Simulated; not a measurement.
**Formation energy and levels of the substitutional impurity Y_Sc in MgSc2S4 (Fd-3m)**

Wanted: the transition levels of a substitutional impurity in MgSc2S4 (Fd-3m), from a cell of 56 host atoms with 1 Sc taken out and 1 Y put in.

Program: an electronic-structure code. Level of theory: place-levels on PBEsol runs: charge-transition levels and formation energies with image-charge correction and potential alignment at the atomic sites. Results are calculated unless marked as measured.

## (1) The starting structure

The cell holds 56 atoms: 8 Mg, 15 Sc, 1 Y and 32 S. Cell: a = 10.581 Å, b = 10.581 Å, c = 10.581 Å, α = 90.0°, β = 90.0°, γ = 90.0°. It derives from MgSc2S4 (space group Fd-3m). Nearest the centre at fractional (0.625, 0.375, 0.375): Y23 at 0.00 Å, S31 at 2.56 Å, S51 at 2.56 Å, S41 at 2.56 Å, S40 at 2.56 Å, S47 at 2.56 Å, S55 at 2.56 Å, Sc13 at 3.74 Å.

Screening for the image-charge correction: ε∞ = 6.61, ε0 = 15.67, from a response run on this crystal (DFPT, PBEsol) at that run's own cell.

The cell's shortest repeat is 10.6 Å.

## (2) Charge states

Levels follow from differences of total energies between charge states, each relaxed by itself.

Random displacements of about 0.05 Å break the site symmetry at the start, so that the relaxation can reach a distorted minimum if there is one. Forces are taken at one point at (¼, ¼, ¼). The cell holds 1 electron more than the neutral one, with a uniform background that keeps it neutral on the whole. The electron count is odd, so at least one spin is unpaired; this run locks the moment at 1 μB.

The sampling was tested on the host first: at the k-points planned (1x1x1 shifted 0.25 0.25 0.25) its energy lies 0.000 eV an atom from the dense-mesh value, under the bound of 0.02 eV set for this test; that bounds the host's error, not the defect's.

One state's input; the others differ in charge, spin, start and seed, and in occupations where the table says so.

Contents of qm1_M1.relax/input.yaml:

```yaml
crystal:
  lattice:
    - [10.58071308, 0.0, 0.0]
    - [0.0, 10.58071308, 0.0]
    - [0.0, 0.0, 10.58071308]
  atoms:
    - { symbol: Mg, position: [0.0, 0.0, 0.0] }
    - { symbol: Mg, position: [0.0, 0.5, 0.5] }
    - { symbol: Mg, position: [0.5, 0.0, 0.5] }
    - { symbol: Mg, position: [0.5, 0.5, 0.0] }
    - { symbol: Mg, position: [0.25, 0.25, 0.25] }
[... 1 atom line left out ...]
    - { symbol: Mg, position: [0.75, 0.25, 0.75] }
    - { symbol: Mg, position: [0.75, 0.75, 0.25] }
[... 2 atom lines left out ...]
    - { symbol: Sc, position: [0.625, 0.125, 0.125] }
    - { symbol: Sc, position: [0.625, 0.625, 0.625] }
    - { symbol: Sc, position: [0.375, 0.375, 0.625] }
[... 1 atom line left out ...]
    - { symbol: Sc, position: [0.875, 0.375, 0.125] }
[... 2 atom lines left out ...]
    - { symbol: Sc, position: [0.375, 0.625, 0.375] }
    - { symbol: Sc, position: [0.875, 0.125, 0.375] }
[... 3 atom lines left out ...]
    - { symbol: Sc, position: [0.625, 0.375, 0.375] }
[... 7 atom lines left out ...]
    - { symbol: S, position: [0.86691722, 0.36691722, 0.36691722] }
[... 3 atom lines left out ...]
    - { symbol: S, position: [0.86691722, 0.13308278, 0.13308278] }
[... 4 atom lines left out ...]
    - { symbol: S, position: [0.61691722, 0.61691722, 0.38308278] }
    - { symbol: S, position: [0.38308278, 0.38308278, 0.38308278] }
[... 5 atom lines left out ...]
    - { symbol: S, position: [0.63308278, 0.36691722, 0.13308278] }
[... 3 atom lines left out ...]
    - { symbol: S, position: [0.63308278, 0.13308278, 0.36691722] }
[... 3 atom lines left out ...]
    - { symbol: S, position: [0.61691722, 0.38308278, 0.61691722] }
    - { symbol: S, position: [0.61691722, 0.88308278, 0.11691722] }
  supercell: [1, 1, 1]
  defects: [{ substitution: { at: 22, symbol: "Y" } }]
total_charge: -1
basis:
  ecutwfc: 420
  xc_grid: 2
hamiltonian:
  xc: pbesol
kpoints:
  mp_grid: { grid: [1, 1, 1], shift: [0.25, 0.25, 0.25] }
magnetization:
  spin_polarized: true
  initial_magnetization: 1
  spin_locking: { lock_magnetization: hard }
scf:
  occupations: { method: fixed }
  max_iter: 80
output:
  forces: true
  charged_corrections: { epsilon: 6.61, static_epsilon: 15.67 }
relax:
  f_tol: 0.02
  max_steps: 80
  random_displacement: { amplitude: 0.05, seed: 4171 }
checkpoint:
  write: "../qm1_M1.relax.run"
  compress: false
  write_wavefunctions: true
  write_every: 100000
```

The run is started by

```bash
$ dft run input.yaml --threads 4 --pin off --max-ram 7536MiB --backend cpu --events-out ev --progress --plain --runs-dir out
```

Defect states can disperse in a cell of this size, so the energy is taken again at a 2×2×2 shifted mesh, on the relaxed structure.

The run of this state that the levels use, under PBEsol:

Contents of qm1_M1.point/input.yaml:

```yaml
crystal:
  checkpoint: "../qm1_M1.relax.run"
  host: checkpoint
total_charge: -1
basis:
  ecutwfc: 420
  xc_grid: 2
hamiltonian:
  xc: pbesol
kpoints:
  mp_grid: { grid: [2, 2, 2], shift: [0.5, 0.5, 0.5] }
magnetization:
  spin_polarized: true
  initial_magnetization: 1
  spin_locking: { lock_magnetization: hard }
scf:
  occupations: { method: fermi_dirac, width: 0.01 }
  max_iter: 80
output:
  forces: true
  eigenvalues: true
  charged_corrections:
    epsilon: 6.61
    static_epsilon: 15.67
    defect_position: [0.625, 0.375, 0.375]
  eigenstates: { localisation: true }
  populations: true
  efg: {}
  band_densities: [{ bands: [v1, v1] }, { bands: [c1, c1] }]
  write_density: true
  write_potential: true
  volumetric_format: npy
  elf: true
checkpoint:
  read: "../qm1_M1.relax.run"
  write: "../qm1_M1.point.run"
  compress: false
  write_wavefunctions: false
  write_every: 100000
```

Relaxations under PBEsol at one point at (¼, ¼, ¼); times on 4 threads of Arm Neoverse V1, shared host:

| charge | moment (μB) | occupations | outcome | steps | largest displacement against the far atoms (Å) | time |
| --- | --- | --- | --- | --- | --- | --- |
| −1 | 1 | fixed | converged | 4 | 0.13 | 2.1 min |
| 0 | 0 | fixed | converged | 4 | 0.13 | 57 s |
| +1 | 1 | fixed | converged | 4 | 0.13 | 2 min |

Single points under PBEsol at a 2×2×2 shifted mesh; times on 4 threads of Arm Neoverse V1, shared host:

| charge | moment (μB) | occupations | outcome | time |
| --- | --- | --- | --- | --- |
| −1 | 1 | fermi-dirac | converged | 4 min |
| 0 | 0 | fermi-dirac | converged | 1.8 min |
| +1 | 1 | fermi-dirac | converged | 3.8 min |

Distances (Å) from Y23 to the nearest atoms after relaxation with PBEsol:

| charge | moment (μB) | 1. | 2. | 3. | 4. | 5. | 6. |
| --- | --- | --- | --- | --- | --- | --- | --- |
| −1 | 1 | S 2.68 | S 2.68 | S 2.68 | S 2.68 | S 2.68 | S 2.68 |
| 0 | 0 | S 2.68 | S 2.68 | S 2.68 | S 2.68 | S 2.68 | S 2.68 |
| +1 | 1 | S 2.68 | S 2.68 | S 2.68 | S 2.68 | S 2.69 | S 2.69 |

## (3) place-levels, PBEsol

A charged cell interacts with its images and the background, and its potential has another zero than the host's. place-levels removes the first by a point-charge model, screened by the static dielectric constant since the ions have relaxed around the charge, and the second by comparing potentials at atoms far from the defect.

The host is a run of the defect-free crystal in the same cutoffs, grids and k-points, so that basis and sampling errors cancel in part in the differences. Its band edges come from a run of the primitive cell that searches the zone for them. Chemical potentials are energies per atom of Sc (hcp) and Y (hcp), run with the same functional and cutoff.

Contents of levels.point.yaml:

```yaml
host:
  run: host.point.run
  levels_from: { run: edges.point.run }
states: [qm1_M1.point.run, q0.point.run, qp1_M1.point.run]
geometry_from:
  qm1_M1.point.run: qm1_M1.relax.run
  q0.point.run: q0.relax.run
  qp1_M1.point.run: qp1_M1.relax.run
  host.point.run: host.relax.run
chemical_potentials:
  Sc:
    energy: -2111.368618
    dataset: <sha256 of the dataset>
  "Y":
    energy: -3795.069672
    dataset: <sha256 of the dataset>
epsilon: 6.61
static_epsilon: 15.67
vertical:
  - { from: qm1_M1.point.run, to: qm1_M1.point_neutral.run }
  - { from: qp1_M1.point.run, to: qp1_M1.point_neutral.run }
```

The run is started by

```bash
$ dft place-levels levels.point.yaml -- --threads 4 --pin off --max-ram 7536MiB
```

Numbers of over 12 decimals in the logs are rounded to 6 here.

The log of the run:

```text
[... repeated set-up lines and file paths are left out, and long positions are rounded to six places ...]
(+1/0) 0.000 eV above the valence edge (-0.180 eV without the band-filling correction), 1.464 eV under the conduction edge
(0/-1) 1.473 eV above the valence edge (+1.875 eV without the band-filling correction), in the conduction band
formation energy of charge +1: -0.267 eV with the Fermi level at the valence edge
formation energy of charge 0: -0.267 eV with the Fermi level at the valence edge
formation energy of charge -1: +1.206 eV with the Fermi level at the valence edge
vertical -1 to 0: no energy, since no alignment is typed
  the change from vertical[0].from (qm1_M1.point.run) to vertical[0].to (qm1_M1.point_neutral.run): by its potential at epsilon 6.61 it stands at 0.125 0.875 0.874, with an rms radius of about 7.4 Å (4.3 4.2 4.2 Å across the planes of the cell's vectors); [...]
vertical +1 to 0: no energy, since no alignment is typed
  the change from vertical[1].from (qp1_M1.point.run) to vertical[1].to (qp1_M1.point_neutral.run): by its potential at epsilon 6.61 it is spread over the cell along a vector, with an rms radius of about 8.9 Å (5.1 5.1 5.1 Å across the planes of the cell's [...]
  edges by pbesol of host.levels_from (edges.point.run), its mesh sampled to repeats of 37.41 Å (the valence edge +0.133 eV and the conduction edge -0.382 eV from those of the host's own run), gap 1.464 eV; the host is sampled to repeats of 29.93 Å
  the defect's cells are sampled to repeats of 29.93 Å, like sampling
  charge +1: -79186.8451 eV with its correction of +0.138 eV, at epsilon 15.67, aligned at sites: +0.0145 eV, mean over 29 atomic sites at or beyond 5.29 Å from the defect at [0.6250, 0.3750, 0.3750], with +0.000000 for the charge's moments and without [...]
  states[2] (qp1_M1.point.run): levels filled in part (TS 0.012 eV): its energy is of no whole electron's
  charge 0: +0.000 eV for its dipole among its images, +0.000 omitted
  charge -1: -79173.2964 eV with its correction of -0.047 eV, at epsilon 15.67, aligned at sites: +0.1704 eV, mean over 29 atomic sites at or beyond 5.29 Å from the defect at [0.6250, 0.3750, 0.3750], with +0.000000 for the charge's moments and without [...]
  of states[2] (qp1_M1.point.run): it parts from the run at its places by a charge that spreads by about 5.1 Å along one vector (1.8 Å or more is wide), by its potential at epsilon 6.61, taken for that of held ions (one typed too small widens it), where the [...]
  of states[0] (qm1_M1.point.run): it parts from the run at its places by a charge that spreads by about 4.3 Å along one vector (1.8 Å or more is wide), by its potential at epsilon 6.61, taken for that of held ions (one typed too small widens it), where the [...]
  of vertical[0].from (qm1_M1.point.run): it parts from the run at its places by a charge that spreads by about 4.3 Å along one vector (1.8 Å or more is wide), by its potential at epsilon 6.61, taken for that of held ions (one typed too small widens it), [...]
  vertical[1].from (qp1_M1.point.run): levels filled in part (TS 0.012 eV): its energy is of no whole electron's
  of vertical[1].from (qp1_M1.point.run): it parts from the run at its places by a charge that spreads by about 5.1 Å along one vector (1.8 Å or more is wide), by its potential at epsilon 6.61, taken for that of held ions (one typed too small widens it), [...]
```

Elapsed: 0.35 s, on 4 threads of Arm Neoverse V1, shared host.

Under PBEsol the gap is 1.46 eV, (+1/0) 0.00 (with band filling), (0/−1) 1.47 (outside the gap) (with band filling) eV.

Levels between the charges placed, in eV above the valence top:

|  | gap (eV) | (+1/0) | (0/−1) |
| --- | --- | --- | --- |
| PBEsol | 1.46 | 0.00 | 1.47 |

Corrections by state:

| charge | moment (μB) | image terms and alignment (eV) | band filling (eV) | ε used | over the lowest of its charge, as the program ranks them, band filling apart (eV) |
| --- | --- | --- | --- | --- | --- |
| +1 | 1.0 | 0.138 | -0.180 | 15.67 | 0.000 |
| 0 | 0.0 | 0.000 | - | - | 0.000 |
| −1 | 1.0 | -0.047 | -0.403 | 15.67 | 0.000 |

The charged structures listed were also run neutral, and place-levels reads from each pair, by the potential or the spins, how wide the charge is by which they differ; that can be the carrier of either run.

| charge | rms radius (Å) | spread where it is widest against the cell (Å) | wide from (Å) | reading |
| --- | --- | --- | --- | --- |
| +1 | 8.9 | 5.11 | 1.83 | wide |
| −1 | 7.4 | 4.29 | 1.83 | wide |

The neutral runs of these pairs need not share the spin of the lowest neutral state, and very wide values only mean spread over the cell.

From the program's caveats on the states, each cut to its opening words:

- charge +1 (1 μB): it parts from the run at its places by a charge that spreads by about 5.1 Å along one vector (1.8 Å or more is wide), by its potential at epsilon 6.61, taken [...]
- charge +1 (1 μB): a band-filling correction moves a carrier to the host's band edge, which changes its energy by -0.180 eV
- charge −1 (1 μB): it parts from the run at its places by a charge that spreads by about 4.3 Å along one vector (1.8 Å or more is wide), by its potential at epsilon 6.61, taken [...]
- charge −1 (1 μB): a band-filling correction moves a carrier to the host's band edge, which changes its energy by -0.403 eV

Formation energies (eV), elemental references (Δμ(Sc) = 0.00 eV, Δμ(Y) = 0.00 eV):

| charge | Fermi level at the valence top | at the conduction bottom |
| --- | --- | --- |
| +1 | -0.27 | 1.20 |
| 0 | -0.27 | -0.27 |
| −1 | 1.21 | -0.26 |

## (4) Effect of the sampling

The relaxations' own energies give the levels at their sampling, for comparison.

Contents of levels.relax_mesh.yaml:

```yaml
host:
  run: host.relax.run
  levels_from: { run: edges.relax.run }
states: [qm1_M1.relax.run, q0.relax.run, qp1_M1.relax.run]
chemical_potentials:
  Sc:
    energy: -2111.368618
    dataset: <sha256 of the dataset>
  "Y":
    energy: -3795.069672
    dataset: <sha256 of the dataset>
```

The run is started by

```bash
$ dft place-levels levels.relax_mesh.yaml -- --threads 4 --pin off --max-ram 7536MiB
```

The log of the run:

```text
[...]
formation energy of charge +1: -0.266 eV with the Fermi level at the valence edge
formation energy of charge 0: -0.266 eV with the Fermi level at the valence edge
formation energy of charge -1: +1.207 eV with the Fermi level at the valence edge
  edges by pbesol of host.levels_from (edges.relax.run), its mesh sampled to repeats of 37.41 Å (the valence edge +0.132 eV and the conduction edge -0.382 eV from those of the host's own run), gap 1.464 eV; the host is sampled to repeats of 14.96 Å
[... the lines on each state left out ...]
```

The job ended after 0.12 s (4 threads).

Levels between neighbouring charges, in eV above the valence top:

|  | gap (eV) | (+1/0) | (0/−1) |
| --- | --- | --- | --- |
| one point at (¼, ¼, ¼) | 1.46 | 0.00 | 1.47 |
| a 2×2×2 shifted mesh | 1.46 | 0.00 | 1.47 |

Going from one point at (¼, ¼, ¼) to a 2×2×2 shifted mesh moves formation energies against the elements by up to 0.00 eV; band-filling terms, which differ between samplings, are in these energies.

## (5) place-levels, LDA

LDA on the same structure is run to see how far the result rests on the functional, though not on the errors that semilocal functionals share; the sampling changes too, to one point at (¼, ¼, ¼), so differences hold both changes.

qm1_M1.lda/input.yaml, as its differences from qm1_M1.point/input.yaml of step 2:

```diff
@@ -8,5 +8,5 @@
 hamiltonian:
-  xc: pbesol
+  xc: lda
 kpoints:
-  mp_grid: { grid: [2, 2, 2], shift: [0.5, 0.5, 0.5] }
+  mp_grid: { grid: [1, 1, 1], shift: [0.25, 0.25, 0.25] }
 magnetization:
@@ -32,6 +32,4 @@
   volumetric_format: npy
-  elf: true
 checkpoint:
-  read: "../qm1_M1.relax.run"
-  write: "../qm1_M1.point.run"
+  write: "../qm1_M1.lda.run"
   compress: false
```

Wall time 78 s (4 threads); peak memory 3.4 GiB.

Contents of levels.lda.yaml:

```yaml
host:
  run: host.lda.run
  levels_from: { run: edges.lda.run }
states: [qm1_M1.lda.run, q0.lda.run, qp1_M1.lda.run]
geometry_from:
  qm1_M1.lda.run: qm1_M1.relax.run
  q0.lda.run: q0.relax.run
  qp1_M1.lda.run: qp1_M1.relax.run
  host.lda.run: host.relax.run
chemical_potentials:
  Sc:
    energy: -2089.014306
    dataset: <sha256 of the dataset>
  "Y":
    energy: -3745.553766
    dataset: <sha256 of the dataset>
```

The run is started by

```bash
$ dft place-levels levels.lda.yaml -- --threads 4 --pin off --max-ram 7536MiB
```

The log of the run:

```text
[...]
formation energy of charge +1: -0.376 eV with the Fermi level at the valence edge
formation energy of charge 0: -0.376 eV with the Fermi level at the valence edge
formation energy of charge -1: +1.000 eV with the Fermi level at the valence edge
  edges by lda of host.levels_from (edges.lda.run), its mesh sampled to repeats of 37.41 Å (the valence edge +0.135 eV and the conduction edge -0.388 eV from those of the host's own run), gap 1.364 eV; the host is sampled to repeats of 14.96 Å
[... the lines on each state left out ...]
```

Elapsed: 0.2 s, on 4 threads.

Under LDA the gap is 1.36 eV, (+1/0) 0.00 (with band filling), (0/−1) 1.38 (outside the gap) (with band filling) eV.

## (6) A changed set-up

In this try the input is made faulty on purpose, to show what that does.

Another version of the file is tried.

levels.try0.yaml is levels.point.yaml with these lines changed:

```diff
-  run: host.point.run
+  run: qm1_M1.point.run
```

The run is started by

```bash
$ dft place-levels levels.try0.yaml -- --threads 4 --pin off --max-ram 7536MiB
```

The log of the run:

```text
Error: geometry_from (host.point.run): no state or end of a change is of that run, nor, for geometry_from, the host
```

The change: a defect cell named as host.

The command refused this file.

## (7) The ladder

Levels between neighbouring charges, in eV above each run's own valence top:

|  | gap (eV) | (+1/0) | (0/−1) | CPU time a state at this stage (restarts are quicker than cold starts) |
| --- | --- | --- | --- | --- |
| PBEsol, 2×2×2 shifted mesh | 1.46 | 0.00 | 1.47 | 12 min |
| LDA on PBEsol structures, (¼, ¼, ¼) | 1.36 | 0.00 | 1.38 | 4 min |

## (8) Outcome

| Property | Result |
| --- | --- |
| gap of the host | 1.46 eV (PBEsol) |
| level (plus 1/0) | 0.00 eV above the valence top (-0.18 eV above the valence top without the band-filling term) |
| level (0/minus 1) | 1.47 eV above the valence top, past the conduction bottom (1.88 eV above the valence top without the band-filling term) |
| lowest of the charges placed, just above the valence top (0.02 eV) | 0 |
| lowest of the charges placed, just below the conduction bottom (0.02 eV) | 0 |
| lowest formation energy at mid-gap of the charges run, elemental references | -0.27 eV |

In words: Of the charges placed (−1, 0 and +1), 0 is the lowest from 0.02 eV above the valence top to 0.02 eV below the conduction bottom, a gap of 1.46 eV. States placed: +1 at 1 μB; 0 at 0 μB; −1 at 1 μB. Other spin states or structures, where not listed, weren't placed. The program finds carriers beyond a band edge of the host and adds a band-filling term at charge −1 (-0.40 eV) and +1 (-0.18 eV); steps to such a charge show no bound level, and a defect level inside a band would be read the same way. Y is taken at its element; compounds, which aren't counted here, bound the chemical potentials and would shift these formation energies. The lowest formation energy (elemental references) is negative across the gap, so the defect would form by itself: these chemical potentials lie beyond what competing compounds allow, or the host is unstable against it. Going from one point at (¼, ¼, ¼) to a 2×2×2 shifted mesh moves formation energies against the elements by up to 0.00 eV; band-filling terms, which differ between samplings, are in these energies. Keep in mind: PBEsol makes the gap too small and tends to spread out bound carriers.

[Logs are printed without paths, hosts, clocks, repeated set-up lines and the standing remarks that a program may print on its own settings, such as how far it seeks lower states.]

[Hosts, paths, dates, database ids (printed as entryN), source tags and the programs' standing remarks are cut or masked in the printed files.]

[Where a table of states has a column of steps, it counts the stored structures, which are thinned; the runs took as many ionic steps or more.]

[A defect's name tells the site on which it was built; relaxed atoms can leave that site.]

[For some hosts the program warned that the k-mesh of the response run may be too coarse for force constants and the static dielectric constant; such warnings are not shown here.]
